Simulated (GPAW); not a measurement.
Two runs on LiCl (P6_3mc).

Symmetry: P6_3mc, No. 186, hexagonal system. Conventional cell: a = 3.925 Å, b = 3.925 Å, c = 6.357 Å, α = 90.00°, β = 90.00°, γ = 120.00°. Nearest to Li lie 4 Cl at 2.40 Å. Cl has 4 Li at 2.40 Å nearest. Farther neighbours and most contacts between anions are not listed.

```xyz
4
Lattice="3.9249 0.0000 0.0000 -1.9624 3.3990 0.0000 0.0000 0.0000 6.3572" Properties=species:S:1:pos:R:3 pbc="T T T"
Li    1.9624    1.1330    5.5690
Li    0.0000    2.2660    2.3904
Cl    1.9624    1.1330    3.1721
Cl    0.0000    2.2660    6.3507
```

The cell and positions are those that the Materials Project relaxed with its own functionals (PBE, PBE+U or r2SCAN), kept fixed. This is not the form that LiCl usually takes at ambient conditions.

The first (GPAW, G0W0 on LDA, PAW, 3×3×2 mesh, 181 bands, screening to 96 eV, Godby-Needs plasmon pole) moved the gap on the mesh from 5.51 eV to 8.43 eV.

Q: What gap does the second give (GPAW, one-shot HSE06 on LDA, PAW, 3×3×2 mesh, static)?

7.20 eV, that is −1.23 eV from the first. A hybrid holds a fixed share of exchange, and no screening is computed.

The 3×3×2 mesh is coarse for this cell, which bears on the long-range parts of exchange and screening.

Wall times in the study that this comes from, which may hold more runs than are used here (GPAW, LiCl, 4 atoms, cutoff 600 eV), all on 4 MPI ranks of Arm Neoverse V1, shared host:

| run | level | k-mesh | bands | screening cutoff | frequencies | wall time |
| --- | --- | --- | --- | --- | --- | --- |
| SCF | LDA | 6×6×4 | – | – | – | 8.2 s |
| states at fixed density | LDA | 3×3×2 | 399 | – | – | 47 s |
| G0W0 | LDA | 3×3×2 | 181 | 96 eV | plasmon pole | 20 s |
| hybrid levels | HSE06 on LDA | 3×3×2 | – | – | – | 2.9 s |

Each time is that of one step. Some steps read the files of earlier runs, which need not all be listed here.

[Paths, hosts, dates, memory and timing lines, banners, echoed tables and standing remarks are left out of the program output.]

[Logs are printed without paths, hosts, clocks, repeated set-up lines and the standing remarks that a program may print on its own settings, such as how far it seeks lower states.]

[Runs of the session that timed out or met a known fault of the program may be left out.]

[Hosts, paths, dates, database ids (printed as entryN), source tags and the programs' standing remarks are cut or masked in the printed files.]
